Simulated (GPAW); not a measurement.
# PbO2 (Plattnerite): convergence and level of theory in optics

Settings are changed, step by step, from a base run on PbO2 (Plattnerite).

Method: DFT, PBE, plane-wave PAW (GPAW data sets), scalar-relativistic, RPA, optical limit, in GPAW 26.7.0.

## (1) Starting point

It takes space group P4_2/mnm (No. 136, tetragonal). Conventional cell: a = 4.958 Å, b = 4.958 Å, c = 3.388 Å, α = 90.00°, β = 90.00°, γ = 90.00°. Nearest to Pb lie 6 O at 2.15 to 2.17 Å. O has 3 Pb at 2.15 to 2.17 Å nearest. Farther neighbours and most contacts between anions are not listed.

As a file:

```xyz
6
Lattice="4.9577 0.0000 0.0000 0.0000 4.9577 0.0000 0.0000 0.0000 3.3879" Properties=species:S:1:pos:R:3 pbc="T T T"
Pb    2.4788    2.4788    1.6940
Pb    0.0000    0.0000    0.0000
O     4.0019    0.9558    1.6940
O     3.4347    3.4347    0.0000
O     0.9558    4.0019    1.6940
O     1.5230    1.5230    0.0000
```

## (2) Bands for the response

At the fixed density, many empty bands are solved on the mesh of the response, since the spectrum sums over them.

This step: DFT, PBE, plane-wave PAW (GPAW data sets), scalar-relativistic, bands at fixed density (GPAW 26.7.0).

nscf.py

```python
from ase.dft.bandgap import bandgap
from gpaw import GPAW, FermiDirac

calc = GPAW('gs.gpw').fixed_density(kpts={'size': (8, 8, 10), 'gamma': True}, nbands=61, convergence={'bands': 55},
                                    occupations=FermiDirac(0.05), txt='nscf.txt')
print('gap (eV)', bandgap(calc, output=None)[0])
print('direct gap (eV)', bandgap(calc, direct=True, output=None)[0])
print('top band over the Fermi level (eV)', min(calc.get_eigenvalues(kpt=k)[54] for k in range(len(calc.get_ibz_k_points()))) - calc.get_fermi_level())
calc.write('full.gpw', mode='all')
```

Launch:

```
OMP_NUM_THREADS=1 python nscf.py
```

Numbers of over 12 decimals in the logs are rounded to 6 here.

The log of the run:

```text
Diagonalizing LCAO Hamiltonian
Converting LCAO to pw mode
convergence criteria:
- Maximum integral of absolute [eigenst]ate change: 4e-08 eV^2 / valence electron
maximum number of iterations: 150

SCF iterations
|iter     |      energy | eigst |  dens |
|iter:   1||             | +2.98 |       |
|iter:   2||             | +1.89 |       |
|iter:   3||             | +0.93 |       |
[...]
|iter:  13||             | -6.82 |       |
|iter:  14||             | -7.36 |       |
|iter:  15||             | -7.70c|       |
SCF steps: 15
  __  _  _
 | _ |_)|_||  |
 |__||  | ||/\| - 26.7.0

Versions:
  Python: 3.12.14
  ASE:    3.29.0
  Numpy:  2.5.5
  Scipy:  1.18.1
  Libxc:  7.0.0

Input parameters:
  mode=PW(ecut=400.0),
  convergence={'bands': 55},
  gpts=array([24, 24, 16]),
  kpts=MonkhorstPack(size=(8, 8, 10), gamma=True),
  maxiter=150,
  nbands=61,
  occupations=Occupations(name='fermi-dirac', width=0.05, fixmagmom=False),
  parallel={},
  xc=XC(name='PBE')

--- standard output ---
gap (eV) 0.0
direct gap (eV) 0.0
top band over the Fermi level (eV) 25.093457
```

Wall time 4.1 min (1 thread of Arm Neoverse V2, shared host); peak memory 0.39 GiB.

## (3) Dielectric function, RPA

Local fields let the induced charge screen the field inside the cell, which as a rule lowers ε, most along directions where the density is uneven.

This step: DFT, PBE, plane-wave PAW (GPAW data sets), scalar-relativistic, RPA, optical limit (GPAW 26.7.0).

df.py

```python
from gpaw.response.df import DielectricFunction

df = DielectricFunction('full.gpw', frequencies={'type': 'nonlinear', 'domega0': 0.03, 'omega2': 8},
                        ecut=80,
                        eta=0.1,
                        nbands=55,
                        rate=0.1,
                        txt='df.txt')
for direction in ['x', 'z']:
    df.get_dielectric_function(xc='RPA', direction=direction, filename=f'df_{direction}.csv')
```

Launch:

```
OMP_NUM_THREADS=1 python df.py
```

The log of the run:

```text
Using integrator: PointIntegrator
NonLinearFrequencyDescriptor(from 0.000 to 47.253 eV, 458 points)
Nonperiodic BCs:  [False False False]
Using integrator: PointIntegrator
NonLinearFrequencyDescriptor(from 0.000 to 47.253 eV, 458 points)
Nonperiodic BCs:  [False False False]
Using integrator: PointIntegrator

Calculating chi0 body with:
    Ground state adapter containing:
    Number of spins: 1
    Number of kpoints: 640
    Number of irreducible kpoints: 126
    Number of completely occupied states: 22
    Number of partially occupied states: 27

[...]
Integral kind: spectral function wings

Calculating drude chi0 with:
    Number of frequency points:458
    Plasma frequency decay rate: 0.1 eV

    Ground state adapter containing:
    Number of spins: 1
    Number of kpoints: 640
    Number of irreducible kpoints: 126
    Number of completely occupied states: 22
    Number of partially occupied states: 27

Symmetries of q_c:
    Direct symmetries (Uq -> q): 8
    Indirect symmetries (TUq -> q): 0
In total 8 allowed symmetries.

126 groups of equivalent kpoints. 80.3125% reduction.

Integral kind: intraband
Plasma frequency:
[[0.74-0.j 0.  +0.j 0.  +0.j]
 [0.  +0.j 0.74-0.j 0.  +0.j]
 [0.  +0.j 0.  +0.j 1.61+0.j]]
```

The job ended after 51 s (1 thread; peak memory 0.68 GiB).

The Im ε has structure finer than the step of the table below, so its rows give means over 0.5 eV, whole bins alone (the curve runs from 0.305 to 25.0 eV). Peaks (eV: height): E ∥ x 0.85: 4.72, 1.95: 3.24, 4.24: 6.20, 7.85: 4.76, 13.77: 2.74; E ∥ z 0.94: 3.49, 1.59: 3.97, 2.17: 4.41, 3.06: 4.42, 4.24: 5.21, 5.47: 5.61, 7.61: 9.94.

Sum at mesh points, not converged in k. Im ε against photon energy; means over each step:

```csv
photon energy (eV),E ∥ x,E ∥ z
1.0,3.73,2.73
1.5,2.74,3.36
2.0,2.93,3.48
2.5,2.58,3.26
3.0,2.60,4.07
3.5,3.43,3.91
4.0,5.54,4.69
4.5,5.77,4.80
5.0,3.76,4.07
5.5,2.83,4.57
6.0,2.67,3.62
6.5,2.63,4.36
7.0,3.03,6.90
7.5,3.57,9.23
8.0,4.28,5.50
8.5,3.55,4.91
9.0,2.77,3.51
9.5,2.13,2.32
10.0,2.22,1.94
10.5,2.11,1.58
11.0,1.94,1.83
11.5,1.78,2.22
12.0,1.84,2.39
12.5,2.08,2.34
13.0,2.42,1.71
13.5,2.54,1.50
14.0,2.37,1.74
14.5,2.01,1.64
15.0,1.85,1.52
15.5,1.74,1.65
16.0,1.46,1.58
16.5,1.50,1.65
17.0,1.15,1.27
17.5,1.04,1.13
18.0,0.954,0.979
18.5,0.962,0.846
19.0,0.888,0.785
19.5,0.784,0.576
20.0,0.795,0.561
20.5,0.711,0.586
21.0,0.686,0.629
21.5,0.825,0.685
22.0,0.884,0.744
22.5,0.828,0.765
23.0,0.914,0.774
23.5,0.842,0.676
24.0,0.708,0.576
24.5,0.654,0.599
```

## (4) Carrier damping, 0.01 eV

The carriers' scattering rate is a typed number in the Drude term.

df.py, as its differences from that of step 3:

```diff
@@ -6,5 +6,5 @@
                         nbands=55,
-                        rate=0.1,
+                        rate=0.01,
                         txt='df.txt')
-for direction in ['x', 'z']:
+for direction in ['x']:
     df.get_dielectric_function(xc='RPA', direction=direction, filename=f'df_{direction}.csv')
```

Launch:

```
OMP_NUM_THREADS=1 python df.py
```

The log of the run:

```text
Using integrator: PointIntegrator
NonLinearFrequencyDescriptor(from 0.000 to 47.253 eV, 458 points)
Nonperiodic BCs:  [False False False]
Using integrator: PointIntegrator
NonLinearFrequencyDescriptor(from 0.000 to 47.253 eV, 458 points)
Nonperiodic BCs:  [False False False]
Using integrator: PointIntegrator

Calculating chi0 body with:
    Ground state adapter containing:
    Number of spins: 1
    Number of kpoints: 640
    Number of irreducible kpoints: 126
    Number of completely occupied states: 22
    Number of partially occupied states: 27

[...]
Integral kind: spectral function wings

Calculating drude chi0 with:
    Number of frequency points:458
    Plasma frequency decay rate: 0.01 eV

    Ground state adapter containing:
    Number of spins: 1
    Number of kpoints: 640
    Number of irreducible kpoints: 126
    Number of completely occupied states: 22
    Number of partially occupied states: 27

Symmetries of q_c:
    Direct symmetries (Uq -> q): 8
    Indirect symmetries (TUq -> q): 0
In total 8 allowed symmetries.

126 groups of equivalent kpoints. 80.3125% reduction.

Integral kind: intraband
Plasma frequency:
[[0.74-0.j 0.  +0.j 0.  +0.j]
 [0.  +0.j 0.74-0.j 0.  +0.j]
 [0.  +0.j 0.  +0.j 1.61+0.j]]
```

Wall time 48 s (1 thread); peak memory 0.68 GiB.

The Im ε has structure finer than the step of the table below, so its rows give means over 1 eV, whole bins alone (the curve runs from 0.305 to 25.0 eV). Peaks (eV: height): base run 0.8: 4.72, 1.9: 3.24, 4.2: 6.20, 7.8: 4.76, 13.8: 2.74; carrier damping, 0.01 eV 0.8: 4.56, 1.9: 3.23, 4.2: 6.20, 7.8: 4.76, 13.8: 2.74.

The runs together. The Im ε by photon energy; means over each step:

```csv
photon energy (eV),base run,"carrier damping, 0.01 eV"
1,3.17,3.00
2,2.96,2.95
3,2.56,2.56
4,5.24,5.24
5,3.97,3.97
6,2.74,2.74
7,2.93,2.93
8,4.03,4.03
9,2.78,2.78
10,2.20,2.20
11,1.94,1.94
12,1.83,1.83
13,2.40,2.40
14,2.36,2.36
15,1.86,1.86
16,1.52,1.52
17,1.19,1.19
18,0.978,0.978
19,0.893,0.893
20,0.776,0.776
21,0.713,0.713
22,0.855,0.855
23,0.884,0.884
24,0.723,0.723
```

## (5) Broadening, 0.3 eV

The broadening is typed; it stands in for lifetimes and for the finite mesh, and it sets peak heights.

df.py, as its differences from that of step 4:

```diff
@@ -4,5 +4,5 @@
                         ecut=80,
-                        eta=0.1,
+                        eta=0.3,
                         nbands=55,
-                        rate=0.01,
+                        rate=0.1,
                         txt='df.txt')
```

Launch:

```
OMP_NUM_THREADS=1 python df.py
```

The log of the run:

```text
Using integrator: PointIntegrator
NonLinearFrequencyDescriptor(from 0.000 to 47.253 eV, 458 points)
Nonperiodic BCs:  [False False False]
Using integrator: PointIntegrator
NonLinearFrequencyDescriptor(from 0.000 to 47.253 eV, 458 points)
Nonperiodic BCs:  [False False False]
Using integrator: PointIntegrator

Calculating chi0 body with:
    Ground state adapter containing:
    Number of spins: 1
    Number of kpoints: 640
    Number of irreducible kpoints: 126
    Number of completely occupied states: 22
    Number of partially occupied states: 27

[...]
Integral kind: spectral function wings

Calculating drude chi0 with:
    Number of frequency points:458
    Plasma frequency decay rate: 0.1 eV

    Ground state adapter containing:
    Number of spins: 1
    Number of kpoints: 640
    Number of irreducible kpoints: 126
    Number of completely occupied states: 22
    Number of partially occupied states: 27

Symmetries of q_c:
    Direct symmetries (Uq -> q): 8
    Indirect symmetries (TUq -> q): 0
In total 8 allowed symmetries.

126 groups of equivalent kpoints. 80.3125% reduction.

Integral kind: intraband
Plasma frequency:
[[0.74-0.j 0.  +0.j 0.  +0.j]
 [0.  +0.j 0.74-0.j 0.  +0.j]
 [0.  +0.j 0.  +0.j 1.61+0.j]]
```

The job ended after 47 s (1 thread; peak memory 0.68 GiB).

The Im ε has structure finer than the step of the table below, so its rows give means over 1 eV, whole bins alone (the curve runs from 0.305 to 25.0 eV). Peaks (eV: height): base run 0.8: 4.72, 1.9: 3.24, 4.2: 6.20, 7.8: 4.76, 13.8: 2.74; broadening, 0.3 eV 4.3: 5.15, 7.8: 3.90, 13.7: 2.40.

The runs together. The Im ε by photon energy; means over each step:

```
photon energy (eV)  base run  broadening, 0.3 eV
                 1      3.17                2.70
                 2      2.96                2.71
                 3      2.56                2.77
                 4      5.24                4.62
                 5      3.97                3.84
                 6      2.74                2.80
                 7      2.93                3.00
                 8      4.03                3.67
                 9      2.78                2.77
                10      2.20                2.20
                11      1.94                1.97
                12      1.83                1.90
                13      2.40                2.28
                14      2.36                2.24
                15      1.86                1.84
                16      1.52                1.52
                17      1.19                1.22
                18     0.978                1.00
                19     0.893               0.897
                20     0.776               0.792
                21     0.713               0.749
                22     0.855               0.842
                23     0.884               0.853
                24     0.723               0.732
```

## (6) ALDA kernel

ALDA on top of RPA lets exchange and correlation respond too.

This step: DFT, PBE, plane-wave PAW (GPAW data sets), scalar-relativistic, linear-response TDDFT with the ALDA kernel, optical limit (GPAW 26.7.0).

df.py

```python
from gpaw.response.df import DielectricFunction

df = DielectricFunction('full.gpw', frequencies={'type': 'nonlinear', 'domega0': 0.03, 'omega2': 8},
                        ecut=80,
                        eta=0.1,
                        nbands=55,
                        rate=0.1,
                        txt='df.txt')
for direction in ['x']:
    df.get_dielectric_function(xc='ALDA', direction=direction, filename=f'df_{direction}.csv')
```

Launch:

```
OMP_NUM_THREADS=1 python df.py
```

The log of the run:

```text
Using integrator: PointIntegrator
NonLinearFrequencyDescriptor(from 0.000 to 47.253 eV, 458 points)
Nonperiodic BCs:  [False False False]
Using integrator: PointIntegrator
NonLinearFrequencyDescriptor(from 0.000 to 47.253 eV, 458 points)
Nonperiodic BCs:  [False False False]
Using integrator: PointIntegrator

Calculating chi0 body with:
    Ground state adapter containing:
    Number of spins: 1
    Number of kpoints: 640
    Number of irreducible kpoints: 126
    Number of completely occupied states: 22
    Number of partially occupied states: 27

[...]
Integral kind: spectral function wings

Calculating drude chi0 with:
    Number of frequency points:458
    Plasma frequency decay rate: 0.1 eV

    Ground state adapter containing:
    Number of spins: 1
    Number of kpoints: 640
    Number of irreducible kpoints: 126
    Number of completely occupied states: 22
    Number of partially occupied states: 27

Symmetries of q_c:
    Direct symmetries (Uq -> q): 8
    Indirect symmetries (TUq -> q): 0
In total 8 allowed symmetries.

126 groups of equivalent kpoints. 80.3125% reduction.

Integral kind: intraband
Plasma frequency:
[[0.74-0.j 0.  +0.j 0.  +0.j]
 [0.  +0.j 0.74-0.j 0.  +0.j]
 [0.  +0.j 0.  +0.j 1.61+0.j]]
```

Run time: 57 s. Hardware: 1 thread; peak memory 1.8 GiB.

The Im ε has structure finer than the step of the table below, so its rows give means over 0.5 eV, whole bins alone (the curve runs from 0.305 to 25.0 eV). Peaks (eV: height): base run 0.85: 4.72, 1.95: 3.24, 4.24: 6.20, 7.85: 4.76, 13.77: 2.74; ALDA kernel 0.85: 4.84, 1.95: 3.29, 4.24: 6.30, 7.79: 4.86, 13.77: 2.80.

The runs together. The Im ε by photon energy; means over each step:

| photon energy (eV) | base run | ALDA kernel |
| --- | --- | --- |
| 1.0 | 3.73 | 3.81 |
| 1.5 | 2.74 | 2.81 |
| 2.0 | 2.93 | 2.99 |
| 2.5 | 2.58 | 2.62 |
| 3.0 | 2.60 | 2.69 |
| 3.5 | 3.43 | 3.59 |
| 4.0 | 5.54 | 5.69 |
| 4.5 | 5.77 | 5.88 |
| 5.0 | 3.76 | 3.88 |
| 5.5 | 2.83 | 2.96 |
| 6.0 | 2.67 | 2.81 |
| 6.5 | 2.63 | 2.77 |
| 7.0 | 3.03 | 3.24 |
| 7.5 | 3.57 | 3.75 |
| 8.0 | 4.28 | 4.32 |
| 8.5 | 3.55 | 3.65 |
| 9.0 | 2.77 | 2.68 |
| 9.5 | 2.13 | 2.10 |
| 10.0 | 2.22 | 2.20 |
| 10.5 | 2.11 | 2.10 |
| 11.0 | 1.94 | 1.95 |
| 11.5 | 1.78 | 1.82 |
| 12.0 | 1.84 | 1.89 |
| 12.5 | 2.08 | 2.22 |
| 13.0 | 2.42 | 2.56 |
| 13.5 | 2.54 | 2.63 |
| 14.0 | 2.37 | 2.39 |
| 14.5 | 2.01 | 2.08 |
| 15.0 | 1.85 | 1.96 |
| 15.5 | 1.74 | 1.79 |
| 16.0 | 1.46 | 1.52 |
| 16.5 | 1.50 | 1.56 |
| 17.0 | 1.15 | 1.18 |
| 17.5 | 1.04 | 1.08 |
| 18.0 | 0.954 | 0.975 |
| 18.5 | 0.962 | 0.997 |
| 19.0 | 0.888 | 0.916 |
| 19.5 | 0.784 | 0.809 |
| 20.0 | 0.795 | 0.814 |
| 20.5 | 0.711 | 0.714 |
| 21.0 | 0.686 | 0.709 |
| 21.5 | 0.825 | 0.876 |
| 22.0 | 0.884 | 0.921 |
| 22.5 | 0.828 | 0.855 |
| 23.0 | 0.914 | 0.923 |
| 23.5 | 0.842 | 0.824 |
| 24.0 | 0.708 | 0.683 |
| 24.5 | 0.654 | 0.658 |

## (7) Summary of results

In words: The carriers' damping of 0.1 eV is typed, not computed; it shapes the response at the lowest energies. Spin-orbit coupling is left out although heavy atoms are present. The curves end at 25 eV, about where the summed bands run out. In this version of GPAW the matrix elements of the optical limit are incomplete, which can lower ε − 1 by up to a tenth where first-row anions or d states rule, and shift it by more in d metals. GPAW's carrier term has the form −ωp²/(ω + i·rate)², which damps like twice the rate and fails at low energy, so the curves leave the lowest energies out. In the base run the sum runs over mesh points 0.19 Å⁻¹ apart with no interpolation, so peaks are partly noise of the mesh, and the Drude plasma energy, a sum over the Fermi surface, isn't converged.

[Machine, clock and banner lines and Python warnings are left out of the logs.]

[Logs are printed without paths, hosts, clocks, repeated set-up lines and the standing remarks that a program may print on its own settings, such as how far it seeks lower states.]

[Hosts, paths, dates, database ids (printed as entryN), source tags and the programs' standing remarks are cut or masked in the printed files.]
